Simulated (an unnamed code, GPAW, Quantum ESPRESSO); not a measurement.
# Angle-resolved view of monolayer PdS2, part 5 of 8

How far below the vacuum do the levels of monolayer PdS2 lie, and where along the normal do they sit? Spin–orbit coupling is left out of the bands unless a step names it.

unnamed code, Quantum ESPRESSO 7.5 and GPAW 26.7.0; DFT, PBEsol, plane-wave PAW, default files, scalar-relativistic (the session's first sound run).

So far, gap on the k-mesh (eV): step 3 (relaxing the atoms, PBEsol) 1.40; step 4 (bands by layer, PBEsol) 1.39; step 5 (Quantum ESPRESSO: self-consistent run) 1.39.

### 8. Quantum ESPRESSO: bands

Level of this step: DFT, PBEsol, plane waves, ultrasoft GBRV pseudopotentials, scalar-relativistic (Quantum ESPRESSO).

The bands are solved at chosen points on the fixed potential, and their plane-wave coefficients give each state's share by layer.

File bands.in:

```
&control
  calculation = 'bands'
  prefix = 'pes'
  outdir = './tmp'
  pseudo_dir = './pp'
  verbosity = 'high'
/
&system
  ibrav = 0
  nat = 6
  ntyp = 2
  ecutwfc = 40.0
  ecutrho = 200.0
  occupations = 'smearing'
  nbnd = 37
  smearing = 'fd'
  degauss = 0.00147
/
&electrons
  conv_thr = 3.6e-08
  mixing_beta = 0.3
  electron_maxstep = 120
  mixing_mode = 'local-TF'
  diago_full_acc = .true.
/
ATOMIC_SPECIES
S 32.0600 s_pbesol_v1.4.uspp.F.UPF
Pd 106.4200 pd_pbesol_v1.4.uspp.F.UPF
CELL_PARAMETERS angstrom
 5.357712496 0.000000000 0.000000000
 0.000000000 5.470529236 0.000000000
 0.000000000 0.000000000 16.129650000
ATOMIC_POSITIONS crystal
S 0.896107469 0.888468134 0.540296645
S 0.603892531 0.388468134 0.540296645
Pd 0.000000000 0.500000000 0.500000000
Pd 0.500000000 0.000000000 0.500000000
S 0.396107469 0.611531866 0.459703355
S 0.103892531 0.111531866 0.459703355
K_POINTS crystal
48
 0.50000000 0.00000000 0.00000000 1
 0.45833333 0.00000000 0.00000000 1
 0.41666667 0.00000000 0.00000000 1
 0.37500000 0.00000000 0.00000000 1
 0.33333333 0.00000000 0.00000000 1
 0.29166667 0.00000000 0.00000000 1
 ! [... 40 more points ...]
 0.50000000 0.08333333 0.00000000 1
 0.50000000 0.04166667 0.00000000 1
```

On the command line:

```
$ OMP_NUM_THREADS=1 mpirun -n 4 pw.x -nk 4 -in bands.in > bands.out
```

The program printed:

```text
[banner, memory and clock lines left out]
Program PWSCF v.7.5 starts

          URL

     Atomic positions and unit cell read from directory:
     ./tmp/pes.save/

     Message from routine setup:
     using ibrav=0 with symmetry is DISCOURAGED, use correct ibrav instead

     G-vector sticks info

     bravais-lattice index     =            0
     lattice parameter (alat)  =      10.1246  a.u.
     unit-cell volume          =    3190.2910 (a.u.)^3
     number of atoms/cell      =            6
     number of atomic types    =            2
     number of electrons       =        56.00
     number of Kohn-Sham states=           37
     kinetic-energy cutoff     =      40.0000  Ry
     charge density cutoff     =     200.0000  Ry
     Exchange-correlation= SLA  PW   PSX  PSC
                           (   1   4  10   8   0   0   0)

     celldm(1)=  10.124609  celldm(2)=   0.000000  celldm(3)=   0.000000
     celldm(4)=   0.000000  celldm(5)=   0.000000  celldm(6)=   0.000000

     crystal axes: (cart. coord. in units of alat)
               a(1) = (   1.000000   0.000000   0.000000 )
               a(2) = (   0.000000   1.021057   0.000000 )
               a(3) = (   0.000000   0.000000   3.010548 )

     reciprocal axes: (cart. coord. in units 2 pi/alat)
               b(1) = (  1.000000  0.000000  0.000000 )
               b(2) = (  0.000000  0.979377  0.000000 )
               b(3) = (  0.000000  0.000000  0.332165 )

     PseudoPot. # 1 for S  read from file:
     ./pp/s_pbesol_v1.4.uspp.F.UPF
     Pseudo is Ultrasoft + core correction, Zval =  6.0
     Generated by new atomic code, or converted to UPF format
     Using radial grid of  907 points,  6 beta functions with:
                l(1) =   0
                l(2) =   0
                l(3) =   1
                l(4) =   1
                l(5) =   2
                l(6) =   2
     Q(r) pseudized with  8 coefficients,  rinner =    1.300   1.300   1.300
                                                       1.300   1.300

     PseudoPot. # 2 for Pd read from file:
     ./pp/pd_pbesol_v1.4.uspp.F.UPF
     Pseudo is Ultrasoft + core correction, Zval = 16.0
     Generated by new atomic code, or converted to UPF format
     Using radial grid of  887 points,  6 beta functions with:
                l(1) =   0
                l(2) =   0
                l(3) =   1
                l(4) =   1
                l(5) =   2
                l(6) =   2
     Q(r) pseudized with  8 coefficients,  rinner =    1.130   1.130   1.130
                                                       1.130   1.130

     atomic species   valence    mass     pseudopotential
     S                 6.00    32.06000     S ( 1.00)
     Pd               16.00   106.42000     Pd( 1.00)

      4 Sym. Ops., with inversion, found ( 2 have fractional translation)

                                    s                        frac. trans.

      isym =  1     identity

 cryst.   s( 1) = (     1          0          0      )
                  (     0          1          0      )
                  (     0          0          1      )

 cart.    s( 1) = (  1.0000000  0.0000000  0.0000000 )
                  (  0.0000000  1.0000000  0.0000000 )
                  (  0.0000000  0.0000000  1.0000000 )

      isym =  2     180 deg rotation - cart. axis [1,0,0]

 cryst.   s( 2) = (     1          0          0      )    f =(  0.5000000 )
                  (     0         -1          0      )       (  0.5000000 )
                  (     0          0         -1      )       (  0.0000000 )

 cart.    s( 2) = (  1.0000000  0.0000000  0.0000000 )    f =(  0.5000000 )
                  (  0.0000000 -1.0000000  0.0000000 )       (  0.5105284 )
                  (  0.0000000  0.0000000 -1.0000000 )       (  0.0000000 )

      isym =  3     inversion

 cryst.   s( 3) = (    -1          0          0      )
                  (     0         -1          0      )
                  (     0          0         -1      )

 cart.    s( 3) = ( -1.0000000  0.0000000  0.0000000 )
                  (  0.0000000 -1.0000000  0.0000000 )
                  (  0.0000000  0.0000000 -1.0000000 )

      isym =  4     inv. 180 deg rotation - cart. axis [1,0,0]

 cryst.   s( 4) = (    -1          0          0      )    f =(  0.5000000 )
                  (     0          1          0      )       (  0.5000000 )
                  (     0          0          1      )       (  0.0000000 )

 cart.    s( 4) = ( -1.0000000  0.0000000  0.0000000 )    f =(  0.5000000 )
                  (  0.0000000  1.0000000  0.0000000 )       (  0.5105284 )
                  (  0.0000000  0.0000000  1.0000000 )       (  0.0000000 )

   Cartesian axes

     site n.     atom                  positions (alat units)
         1        S      tau(   1) = (   0.8961075   0.9071765   1.6265889  )
         2        S      tau(   2) = (   0.6038925   0.3966481   1.6265889  )
         3        Pd     tau(   3) = (   0.0000000   0.5105284   1.5052739  )
         4        Pd     tau(   4) = (   0.5000000   0.0000000   1.5052739  )
         5        S      tau(   5) = (   0.3961075   0.6244088   1.3839590  )
         6        S      tau(   6) = (   0.1038925   0.1138804   1.3839590  )

   Crystallographic axes

     site n.     atom                  positions (cryst. coord.)
         1        S      tau(   1) = (  0.8961075  0.8884681  0.5402966  )
         2        S      tau(   2) = (  0.6038925  0.3884681  0.5402966  )
         3        Pd     tau(   3) = (  0.0000000  0.5000000  0.5000000  )
         4        Pd     tau(   4) = (  0.5000000  0.0000000  0.5000000  )
         5        S      tau(   5) = (  0.3961075  0.6115319  0.4597034  )
         6        S      tau(   6) = (  0.1038925  0.1115319  0.4597034  )

     number of k points=    48  Fermi-Dirac smearing, width (Ry)=  0.0015
                       cart. coord. in units 2pi/alat
        k(    1) = (   0.5000000   0.0000000   0.0000000), wk =   0.0416667
        k(    2) = (   0.4583333   0.0000000   0.0000000), wk =   0.0416667
        k(    3) = (   0.4166667   0.0000000   0.0000000), wk =   0.0416667
        k(    4) = (   0.3750000   0.0000000   0.0000000), wk =   0.0416667
        k(    5) = (   0.3333333   0.0000000   0.0000000), wk =   0.0416667
        k(    6) = (   0.2916667   0.0000000   0.0000000), wk =   0.0416667
        k(    7) = (   0.2500000   0.0000000   0.0000000), wk =   0.0416667
        k(    8) = (   0.2083333   0.0000000   0.0000000), wk =   0.0416667
        k(    9) = (   0.1666667   0.0000000   0.0000000), wk =   0.0416667
        k(   10) = (   0.1250000   0.0000000   0.0000000), wk =   0.0416667
        k(   11) = (   0.0833333   0.0000000   0.0000000), wk =   0.0416667
        k(   12) = (   0.0416667   0.0000000   0.0000000), wk =   0.0416667
        k(   13) = (   0.0000000   0.0000000   0.0000000), wk =   0.0416667
        k(   14) = (   0.0000000   0.0408074   0.0000000), wk =   0.0416667
        k(   15) = (   0.0000000   0.0816148   0.0000000), wk =   0.0416667
        k(   16) = (   0.0000000   0.1224222   0.0000000), wk =   0.0416667
[...]
cryst. coord.
[...]
k(   41) = (   0.5000000   0.3333333   0.0000000), wk =   0.0416667
        k(   42) = (   0.5000000   0.2916667   0.0000000), wk =   0.0416667
        k(   43) = (   0.5000000   0.2500000   0.0000000), wk =   0.0416667
        k(   44) = (   0.5000000   0.2083333   0.0000000), wk =   0.0416667
        k(   45) = (   0.5000000   0.1666667   0.0000000), wk =   0.0416667
        k(   46) = (   0.5000000   0.1250000   0.0000000), wk =   0.0416667
        k(   47) = (   0.5000000   0.0833333   0.0000000), wk =   0.0416667
        k(   48) = (   0.5000000   0.0416667   0.0000000), wk =   0.0416667

     Dense  grid:   152431 G-vectors     FFT dimensions: (  48,  48, 144)

     Smooth grid:   109023 G-vectors     FFT dimensions: (  48,  48, 125)

     The potential is recalculated from file :
     ./tmp/pes.save/charge-density

     negative rho (up, down):  1.595E-01 0.000E+00
     Starting wfcs are   40 randomized atomic wfcs

     Band Structure Calculation
     Davidson diagonalization with overlap

     Computing kpt #:     1  of    12 on this pool

     Computing kpt #:     2  of    12 on this pool

     Computing kpt #:     3  of    12 on this pool

     Computing kpt #:     4  of    12 on this pool

     Computing kpt #:     5  of    12 on this pool

     Computing kpt #:     6  of    12 on this pool

     Computing kpt #:     7  of    12 on this pool

     Computing kpt #:     8  of    12 on this pool

     Computing kpt #:     9  of    12 on this pool

     Computing kpt #:    10  of    12 on this pool

     Computing kpt #:    11  of    12 on this pool

     Computing kpt #:    12  of    12 on this pool

     ethr =  6.43E-11,  avg # of iterations = 64.0

     End of band structure calculation

          k = 0.5000 0.0000 0.0000 ( 13644 PWs)   bands (ev):

   -52.5133 -52.5133 -52.4685 -52.4685 -51.6420 -51.6420 -17.1814 -17.1814
   -13.5505 -13.5505  -8.6213  -8.6213  -7.5682  -7.5682  -6.4395  -6.4395
    -5.5667  -5.5667  -4.9623  -4.9623  -4.4780  -4.4780  -3.8157  -3.8157
    -3.6327  -3.6327  -2.3183  -2.3183  -0.4186  -0.4186   1.0109   1.0109
     3.0100   3.0100   4.1625   4.1625   4.6395

          k = 0.4583 0.0000 0.0000 ( 13656 PWs)   bands (ev):

   -52.5136 -52.5131 -52.4688 -52.4682 -51.6420 -51.6419 -17.2505 -17.1160
   -13.5846 -13.5065  -8.6512  -8.5834  -7.5869  -7.5482  -6.4417  -6.4236
    -5.5999  -5.5620  -5.0605  -4.8611  -4.5454  -4.4110  -3.8241  -3.8200
    -3.6791  -3.5798  -2.4160  -2.2414  -0.4555  -0.3566   0.9523   1.0418
     2.9392   3.1007   4.0435   4.2548   4.4663

          k = 0.4167 0.0000 0.0000 ( 13662 PWs)   bands (ev):

   -52.5139 -52.5128 -52.4691 -52.4679 -51.6421 -51.6419 -17.3213 -17.0558
   -13.6074 -13.4549  -8.6757  -8.5358  -7.6005  -7.5303  -6.4272  -6.3977
    -5.6596  -5.5872  -5.1436  -4.7711  -4.6038  -4.3556  -3.8447  -3.8312
    -3.7201  -3.5227  -2.5288  -2.1873  -0.4653  -0.2737   0.8805   1.0357
     2.8931   3.1993   3.9205   4.2310   4.3925

          k = 0.3750 0.0000 0.0000 ( 13668 PWs)   bands (ev):

   -52.5141 -52.5125 -52.4694 -52.4677 -51.6421 -51.6418 -17.3919 -17.0023
   -13.6182 -13.3978  -8.6972  -8.4774  -7.6050  -7.5167  -6.3943  -6.3664
    -5.7426  -5.6394  -5.2044  -4.7153  -4.6378  -4.3243  -3.8747  -3.8380
    -3.7609  -3.4639  -2.6472  -2.1550  -0.4489  -0.1754   0.8076   0.9949
     2.8636   3.2915   3.8029   4.1046   4.4096

          k = 0.3333 0.0000 0.0000 ( 13640 PWs)   bands (ev):

[...]
2.8346   3.3622   3.6932   3.9980   4.3609

          k = 0.2917 0.0000 0.0000 ( 13662 PWs)   bands (ev):

[...]
2.7939   3.3956   3.5880   3.9353   4.2161

          k = 0.2500 0.0000 0.0000 ( 13658 PWs)   bands (ev):

[...]
2.7397   3.3861   3.4809   3.9183   4.0429

          k = 0.2083 0.0000 0.0000 ( 13622 PWs)   bands (ev):

[...]
2.6780   3.3484   3.3623   3.8636   3.9271

          k = 0.1667 0.0000 0.0000 ( 13653 PWs)   bands (ev):

[...]
2.6173   3.2220   3.3023   3.7081   3.9388

          k = 0.1250 0.0000 0.0000 ( 13657 PWs)   bands (ev):

[...]
2.5656   3.0611   3.2600   3.5951   3.9442

          k = 0.0833 0.0000 0.0000 ( 13655 PWs)   bands (ev):

[...]
2.5298   2.9016   3.2275   3.5232   3.9444

          k = 0.0417 0.0000 0.0000 ( 13631 PWs)   bands (ev):

[...]
2.5141   2.7775   3.2072   3.4838   3.9431

          k = 0.0000 0.0000 0.0000 ( 13625 PWs)   bands (ev):

[...]
2.5124   2.7279   3.2004   3.4712   3.9424

          k = 0.0000 0.0408 0.0000 ( 13657 PWs)   bands (ev):

[...]
2.5224   2.7084   3.2070   3.4770   3.9816

          k = 0.0000 0.0816 0.0000 ( 13653 PWs)   bands (ev):

[...]
2.5506   2.6605   3.2266   3.4935   4.0879

          k = 0.0000 0.1224 0.0000 ( 13669 PWs)   bands (ev):

[...]
2.5927   2.6069   3.2586   3.5195   4.2358

[...]
k = 0.5000 0.3265 0.0000 ( 13640 PWs)   bands (ev):

[...]
2.5859   2.5859   4.4007   4.4007   4.9276

          k = 0.5000 0.2857 0.0000 ( 13634 PWs)   bands (ev):

[...]
2.6333   2.6333   4.3629   4.3629   4.8700

          k = 0.5000 0.2448 0.0000 ( 13624 PWs)   bands (ev):

[...]
2.6911   2.6911   4.3199   4.3199   4.7982

          k = 0.5000 0.2040 0.0000 ( 13634 PWs)   bands (ev):

[...]
2.7575   2.7575   4.2770   4.2770   4.7305

          k = 0.5000 0.1632 0.0000 ( 13646 PWs)   bands (ev):

[...]
2.8286   2.8286   4.2382   4.2382   4.6787

          k = 0.5000 0.1224 0.0000 ( 13634 PWs)   bands (ev):

[...]
2.8978   2.8978   4.2061   4.2061   4.6471

          k = 0.5000 0.0816 0.0000 ( 13608 PWs)   bands (ev):

   -52.5133 -52.5133 -52.4685 -52.4685 -51.6420 -51.6420 -17.1688 -17.1688
   -13.5833 -13.5833  -8.6179  -8.6179  -7.5816  -7.5816  -6.4129  -6.4129
    -5.5631  -5.5631  -4.9107  -4.9107  -4.4945  -4.4945  -3.7986  -3.7986
    -3.6308  -3.6308  -2.3561  -2.3561  -0.4046  -0.4046   1.0061   1.0061
     2.9564   2.9564   4.1822   4.1822   4.6352

          k = 0.5000 0.0408 0.0000 ( 13610 PWs)   bands (ev):

   -52.5133 -52.5133 -52.4685 -52.4685 -51.6420 -51.6420 -17.1782 -17.1782
   -13.5588 -13.5588  -8.6203  -8.6203  -7.5723  -7.5723  -6.4314  -6.4314
    -5.5672  -5.5672  -4.9486  -4.9486  -4.4823  -4.4823  -3.8114  -3.8114
    -3.6322  -3.6322  -2.3278  -2.3278  -0.4146  -0.4146   1.0094   1.0094
     2.9960   2.9960   4.1675   4.1675   4.6366

     XML data file, pseudopotentials, collected wavefunctions

```

A(k,E), total over k along the path and E. Zero: valence-band maximum.

Ten even steps from '_' (0.1 eV⁻¹) to '@' (6.6 eV⁻¹), each cell a mean:
```
__::--====++==----======::::++++--__________________________
--::::::::--==--==--==--====----======----::..::----======--
____________..........__________________..::::::::__________
__________________________________________......____________
====--::::::::::::::::::::..______::======------======------
____..::====--======::::::--======::________________________
::--------::::::::----==========--..______________..------::
......__________________________..::======++++====--::....::
____________________________________________________________
__..................________________________________________
----::..__________....::::--========::____________========--
____..======++==++++======::......--++####++++====..________
@@@@%%**----::::::::--++####%%@@%%##**++**@@@@%%%%@@@@%%%%%%
======++++++++==++++**##++====++======++@@@@##@@@@++------==
++++==--++**####%%%%++==--..______::++**--::::::--++****++**
++++==----==####++::....::==****%%##==--..::::::----++==++++
....--##**--______::==========--______________________....__
====::..::====++========++--==========--......--============
..::::::--==--==--::::::--==========++**##%%%%++==--::......
::::::::--------==++++::..________________________..::::::::
==----::::__________::--======++====--==--::::::--==========
____........::::::..____________________..........__________
```
Columns: k along the path (Å⁻¹) from 0 to 2.32; rows upwards: E (eV) from -7.10 to 5.81.

Peaks of A(k,E) at the labelled points: for each region the eleven nearest the zero at most, each over 6 % of that point's highest, and the highest may be left out; weight and spread sum the levels within three half widths or 0.3 eV, so near peaks share levels. Peaks of the spectral function, the first 40 of 132 rows:

```csv
point,weight on,E (eV),A (1/eV),weight near the peak,rms spread of levels (eV)
X,total,-5.42,12.74,2,0
X,total,-4.3,12.72,2,0
X,total,-3.42,12.9,2,0
X,total,-2.82,13,2,0
X,total,-2.34,12.83,2,0
X,total,-1.68,13.3,4,0.091
X,total,-1.48,13.31,4,0.091
X,total,-0.18,12.61,2,0
X,total,1.72,12.6,2,0
X,total,3.16,12.66,2,0
X,total,5.16,12.62,2,0
X,top,-5.42,0.803,0.126,0
X,top,-4.3,0.832,0.131,0
X,top,-3.42,1.599,0.25,0
X,top,-2.82,0.483,0.073,0
X,top,-2.34,0.423,0.065,0
X,top,-1.66,0.725,0.25,0.09
X,top,-1.48,0.936,0.25,0.09
X,top,-0.18,1.562,0.248,0
X,top,1.72,1.203,0.191,0
X,top,3.16,1.403,0.222,0
X,top,5.16,3.663,0.581,0
X,middle,-5.42,6.561,1.03,0
X,middle,-4.3,6.573,1.034,0
X,middle,-3.42,5.088,0.784,0
X,middle,-2.82,7.737,1.195,0
X,middle,-2.34,7.551,1.181,0
X,middle,-1.68,6.74,1.729,0.09
X,middle,-1.48,4.781,1.729,0.09
X,middle,-0.18,5.275,0.836,0
X,middle,1.72,5.249,0.833,0
X,middle,3.16,5.725,0.905,0
X,middle,5.16,2.193,0.347,0
Γ,total,-2.94,7.77,3,0.142
Γ,total,-2.8,7.819,3,0.15
Γ,total,-2.56,6.954,2,0.116
Γ,total,-2.22,12.36,2,0.012
Γ,total,-1.54,6.516,1,0
Γ,total,-0.9,9.026,2,0.033
Γ,total,-0.86,9.032,2,0.033
```

Levels are drawn here with a half width of 0.05 eV, so heights of A(k,E) don't compare between steps with other widths.

[end of part 5 of 8]

[Logs are printed without paths, hosts, clocks, repeated set-up lines and the standing remarks that a program may print on its own settings, such as how far it seeks lower states.]

[Hosts, paths, dates, database ids (printed as entryN), source tags and the programs' standing remarks are cut or masked in the printed files.]

[Maps of the electrostatic potential energy from the unnamed code leave out the sawtooth potential of an applied field or a dipole correction, so their vacuum need not be flat; work functions include it.]
